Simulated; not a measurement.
# SiSeS (model structure): what the settings do to the optical spectrum, part 2 of 2

How far do the settings move the optical read-outs of SiSeS (model structure)? The cell was made here by substitution or stacking, whether or not such a phase is known.

DFT, PBE, plane-wave PAW, default files, scalar-relativistic, independent-particle optical response without local fields.

So far. Step 4 (Sum at the mesh points, 16×16×1): The static polarisability goes from 4.39 to 4.41 Å and the least direct gap stays at 1.41 eV, in 48 % of the base run's time. Step 5 (Uniaxial strain, x -2.0 %): The static polarisability goes from 4.39 to 4.36 Å, the least direct gap goes from 1.41 to 1.43 eV, the onset goes from 1.42 to 1.43 eV and the strongest peak goes from 5.16 to 5.72 eV, at 1.7 times the base run's time.

## Step 7: Spin-orbit coupling

Does spin-orbit coupling matter here? It needs spinor wave functions, so it costs several times more.

This step: DFT, PBE, plane-wave PAW, default files, with spin-orbit coupling, independent-particle optical response without local fields.

Input file input.yaml:

```yaml
crystal:
  lattice:
    - [3.4065687497, 5.6e-09, 0.0]
    - [-1.7032843797, 2.9501750741, 0.0]
    - [0.0, 0.0, 29.4501804284]
  atoms:
    - { symbol: Se, position: [0.0, 0.0, 0.3701054386] }
    - { symbol: S, position: [0.6666666667, 0.3333333333, 0.2764358122] }
    - { symbol: Si, position: [0.3333333333, 0.6666666667, 0.3206819484] }
  periodic: [true, true, false]
kpoints:
  mp_grid: { grid: [9, 9, 1] }
scf:
  occupations: { method: fixed }
hamiltonian:
  xc: pbe
  pseudopotentials: { kind: paw_fr }
magnetization:
  noncollinear: true
  spin_orbit: true
output:
  optics:
    e_range: [0, 15]
    de: 0.05
    sigma: 0.1
    nscf_kmesh: { grid: [18, 18, 1] }
    bands: { spectra_wanted_up_to: 15 }
```

The run is started by

```bash
$ dft run input.yaml --threads 4 --pin off --max-ram 8192MiB --backend cpu --events-out ev --progress --plain --runs-dir out
```

Numbers of over 12 decimals in the logs are rounded to 6 here.

Output:

```text
[...]
Crystal: 3 atoms, lattice volume = 295.974 Å³
Basis set: ecut = 420 eV, 5799 PW (Γ)
Bands: 34, of which v1, the nominal top of the filled ones, is band 26 counted from 1 (25 counted from 0)
[...]
k-points: 12 of 81 (time reversal used)
[...]
SCF 1 converged in 15 iterations: F = -7008.369606 eV  dr2 = 8.08e-13
[...]
SCF converged after 15 iterations
Magnetization: |M| = 0.0000 μB,  M = (+0.0000, +0.0000, +0.0000) μB
[...]
Free energy (F): -7008.369606 eV
[...]
Fermi energy:    -5.749169 eV
[...]
(head of the table of spectra)
# eps_inf(xx yy zz) = 2.878959 2.878959 2.146253
# eps_inf_bands = all
# eps_inf_summed_bands(xx yy zz) = 2.873444 2.873444 2.140575
# eps_inf_completed(xx yy zz) = 2.878959 2.878959 2.146253
# k_sum = mesh_cells
# eps2_relative_error = 0.0004
# eps_inf_relative_error = 0.0040
# f_sum_n_eff(xx yy zz) = 14.560651 14.560651 14.510843 of n_electrons = 26.000000
# f_sum_n_eff_momentum_only(xx yy zz) = 17.109166 17.109166 17.022833
# n_bands = 127
# n_bands_set_by = photon_energy
# valid_up_to_ev = 21.453865
# evaluated_top_ev = 71.750000
# all_electron_strengths = true
# band_completion = completed
# lanczos_steps = 5
# wanted_up_to_ev = 15.000000
# change_inside_cells = 0.0001 (estimated)
```

Elapsed: 4.8 min, on 4 threads of Intel Xeon Platinum 8259CL at 2.50GHz (Skylake/Cascade Lake), shared host; peak memory 2.8 GiB; 18 min of CPU time.

Read-outs, printed or worked out from the files:

```
static polarisability along x                         : 4.403 Å
onset (0.5 % absorbance, or the direct gap if higher) : 1.408 eV
strongest absorbance peak                             : 5.150 eV
peak absorbance                                       : 25.60 %
least direct gap on the mesh                          : 1.402 eV
bands summed                                          : 127
spectra valid up to                                   : 21.45 eV
program's estimate of the k-sum error in Im epsilon   : 0.04 %
electrons in the f-sum                                : 14.56
```

The absorbance of the free sheet has structure finer than the step of the table below, so its rows give means over 0.5 eV, whole bins alone (the curve runs from 0 to 15 eV). Peaks (eV: height): base run 4.55: 22.8, 5.15: 25.5, 5.80: 24.2; spin-orbit coupling 4.55: 22.4, 5.15: 25.6, 5.80: 24.1.

The runs together. Absorbance of the free sheet against photon energy; means over each step:

| photon energy (eV) | base run (%) | spin-orbit coupling (%) |
| --- | --- | --- |
| 1.0 | 6.0e-4 | 9.0e-4 |
| 1.5 | 0.630 | 0.662 |
| 2.0 | 1.27 | 1.26 |
| 2.5 | 1.94 | 1.99 |
| 3.0 | 2.65 | 2.70 |
| 3.5 | 3.88 | 4.01 |
| 4.0 | 13.7 | 13.6 |
| 4.5 | 20.2 | 20.0 |
| 5.0 | 20.0 | 20.2 |
| 5.5 | 19.6 | 19.5 |
| 6.0 | 21.8 | 21.7 |
| 6.5 | 18.8 | 18.9 |
| 7.0 | 16.7 | 16.6 |
| 7.5 | 13.7 | 13.8 |
| 8.0 | 13.0 | 13.0 |
| 8.5 | 10.6 | 10.6 |
| 9.0 | 8.35 | 8.37 |
| 9.5 | 7.96 | 7.95 |
| 10.0 | 5.89 | 5.93 |
| 10.5 | 4.47 | 4.50 |
| 11.0 | 4.52 | 4.51 |
| 11.5 | 3.98 | 4.00 |
| 12.0 | 4.45 | 4.44 |
| 12.5 | 4.56 | 4.57 |
| 13.0 | 3.96 | 3.95 |
| 13.5 | 3.57 | 3.61 |
| 14.0 | 3.75 | 3.72 |
| 14.5 | 3.44 | 3.44 |

The static polarisability goes from 4.39 to 4.40 Å, the least direct gap goes from 1.41 to 1.40 eV, the onset goes from 1.42 to 1.41 eV and the strongest peak goes from 5.16 to 5.15 eV, at 6.4 times the base run's time.

## Step 8: Settings drawn wide

A setting or two is moved away from the usual value to see whether the spectrum cares.

This step: DFT, r2SCAN, plane-wave PAW, default files, scalar-relativistic, independent-particle optical response without local fields.

input.yaml, the sections that differ from step 7:

```yaml
kpoints:
  mp_grid: { grid: [14, 14, 1] }
scf:
  occupations: { method: tetrahedron }
hamiltonian:
  xc: r2scan
  pseudopotentials: { kind: paw }
# crystal, output: as in step 7
# magnetization: removed
```

Output:

```text
[...]
Crystal: 3 atoms, lattice volume = 295.974 Å³
Basis set: ecut = 500 eV, 7523 PW (Γ), exchange–correlation on 100×100×864 points (64 copies of the dense FFT grid, shifted against one another)
Bands: 17, of which v1, the nominal top of the filled ones, is band 13 counted from 1 (12 counted from 0)
[...]
k-points: 24 of 196 (time reversal used)
[...]
SCF 1 converged in 15 iterations: F = -7024.392779 eV  dr2 = 9.77e-13
[...]
SCF converged after 15 iterations
[...]
Free energy (F): -7024.392779 eV
[...]
Fermi energy:    -6.129110 eV
[...]
(head of the table of spectra)
# eps_inf(xx yy zz) = 2.580540 2.580540 2.027533
# eps_inf_bands = all
# eps_inf_summed_bands(xx yy zz) = 2.574836 2.574836 2.021697
# eps_inf_completed(xx yy zz) = 2.580540 2.580540 2.027533
# k_sum = mesh_cells
# eps2_relative_error = 0.0005
# eps_inf_relative_error = 0.0040
# f_sum_n_eff(xx yy zz) = 15.285691 15.285691 15.245177 of n_electrons = 26.000000
# f_sum_n_eff_momentum_only(xx yy zz) = 16.127443 16.127443 16.039926
# n_bands = 62
# n_bands_set_by = photon_energy
# valid_up_to_ev = 21.772796
# evaluated_top_ev = 72.550000
# all_electron_strengths = true
# band_completion = completed
# lanczos_steps = 6
# wanted_up_to_ev = 15.000000
# change_inside_cells = 0.0001 (estimated)
```

Run time: 1.8 min. Hardware: 4 threads; peak memory 1.9 GiB.

Read-outs, printed or worked out from the files:

* static polarisability along x: 3.704 Å
* onset (0.5 % absorbance, or the direct gap if higher): 1.782 eV
* strongest absorbance peak: 5.688 eV
* peak absorbance: 26.16 %
* least direct gap on the mesh: 1.759 eV
* bands summed: 62
* spectra valid up to: 21.77 eV
* program's estimate of the k-sum error in Im epsilon: 0.05 %
* electrons in the f-sum: 15.29

The absorbance of the free sheet has structure finer than the step of the table below, so its rows give means over 0.25 eV, whole bins alone (the curve runs from 0 to 15 eV). Peaks (eV: height): base run 4.550: 22.8, 5.150: 25.5, 5.800: 24.2; settings drawn wide 4.950: 23.4, 5.700: 26.1, 6.300: 24.0.

The runs together. Absorbance of the free sheet against photon energy; means over each step:

| photon energy (eV) | base run (%) | settings drawn wide (%) |
| --- | --- | --- |
| 1.00 | 0 | 0 |
| 1.25 | 0.0579 | 0 |
| 1.50 | 0.733 | 0.00393 |
| 1.75 | 0.950 | 0.377 |
| 2.00 | 1.24 | 0.844 |
| 2.25 | 1.69 | 0.971 |
| 2.50 | 1.83 | 1.46 |
| 2.75 | 2.48 | 1.67 |
| 3.00 | 2.61 | 1.70 |
| 3.25 | 3.28 | 2.29 |
| 3.50 | 4.50 | 2.75 |
| 3.75 | 4.29 | 4.30 |
| 4.00 | 14.5 | 3.33 |
| 4.25 | 19.8 | 5.04 |
| 4.50 | 21.4 | 14.5 |
| 4.75 | 17.3 | 20.0 |
| 5.00 | 19.6 | 21.4 |
| 5.25 | 22.2 | 16.6 |
| 5.50 | 18.0 | 18.7 |
| 5.75 | 23.3 | 23.3 |
| 6.00 | 21.2 | 18.2 |
| 6.25 | 20.6 | 22.8 |
| 6.50 | 18.9 | 22.3 |
| 6.75 | 16.5 | 21.2 |
| 7.00 | 17.0 | 20.1 |
| 7.25 | 15.4 | 17.5 |
| 7.50 | 14.0 | 16.8 |
| 7.75 | 12.3 | 16.6 |
| 8.00 | 13.5 | 14.4 |
| 8.25 | 12.7 | 13.5 |
| 8.50 | 10.5 | 13.0 |
| 8.75 | 8.71 | 14.0 |
| 9.00 | 8.27 | 12.1 |
| 9.25 | 8.37 | 9.52 |
| 9.50 | 8.02 | 8.56 |
| 9.75 | 7.21 | 8.52 |
| 10.00 | 5.87 | 8.16 |
| 10.25 | 4.80 | 8.02 |
| 10.50 | 4.47 | 6.85 |
| 10.75 | 4.32 | 5.68 |
| 11.00 | 4.53 | 4.89 |
| 11.25 | 4.49 | 4.60 |
| 11.50 | 3.81 | 4.40 |
| 11.75 | 4.15 | 4.90 |
| 12.00 | 4.52 | 4.33 |
| 12.25 | 4.51 | 4.06 |
| 12.50 | 4.55 | 4.39 |
| 12.75 | 4.49 | 4.78 |
| 13.00 | 3.89 | 4.74 |
| 13.25 | 3.64 | 4.60 |
| 13.50 | 3.59 | 4.44 |
| 13.75 | 3.71 | 4.22 |
| 14.00 | 3.77 | 3.83 |
| 14.25 | 3.60 | 3.77 |
| 14.50 | 3.45 | 3.86 |
| 14.75 | 3.12 | 4.22 |

The static polarisability goes from 4.39 to 3.70 Å, the least direct gap goes from 1.41 to 1.76 eV, the onset goes from 1.42 to 1.78 eV and the strongest peak goes from 5.16 to 5.69 eV, at 2.4 times the base run's time.

## Step 9: Cost and result

Missteps, static runs and runs along another axis are left out of this table.

Times are for 4 threads of Intel Xeon Platinum 8259CL at 2.50GHz (Skylake/Cascade Lake), shared host. The runs compared:

| no. | run | static polarisability along x (Å) | least direct gap on the mesh (eV) | time | memory (GiB) |
| --- | --- | --- | --- | --- | --- |
| 1 | spectrum | 4.393 | 1.410 | 45 s | 1.4 |
| 2 | sum at the mesh points, 16×16×1 (k not converged) | 4.406 | 1.410 | 22 s | 0.91 |
| 3 | uniaxial strain, x -2.0 % | 4.365 | 1.427 | 75 s | 1.8 |
| 4 | spin-orbit coupling | 4.403 | 1.402 | 4.8 min | 2.8 |
| 5 | settings drawn wide | 3.704 | 1.759 | 1.8 min | 1.9 |

## Step 10: Summary of results

```
static polarisability along x                         : 4.39 Å
onset (0.5 % absorbance, or the direct gap if higher) : 1.42 eV
strongest absorbance peak                             : 5.16 eV
peak absorbance                                       : 25.5 %
```

What this shows: The static polarisability, missteps apart, moves most in “settings drawn wide” (-16 %). It changes by under 1 % in “uniaxial strain, x -2.0 %”, “sum at the mesh points, 16×16×1” and “spin-orbit coupling”. In the base run the highest peak of the absorbance is 25.5 % of normally incident light, at 5.16 eV (E ∥ x, up to 15 eV). Across the runs of step 9 the static polarisability along x runs from 3.70 Å (settings drawn wide) to 4.41 Å (sum at the mesh points, 16×16×1 (k not converged)), while the wall time spans a factor of 13. Excitons and phonon-assisted transitions are missing, and so are local fields; PBE gaps are as a rule too small, which pulls the onset down and the polarisability up. In the base run ε includes the program's bounded estimate of what the bands above those summed add. In the base run the cell is 29.5 Å high, and the in-plane polarisability is (ε − 1) times that height over 4π; a run in another cell uses its own height.

[Logs are printed without paths, hosts, clocks, repeated set-up lines and the standing remarks that a program may print on its own settings, such as how far it seeks lower states.]

[Hosts, paths, dates, database ids (printed as entryN), source tags and the programs' standing remarks are cut or masked in the printed files.]
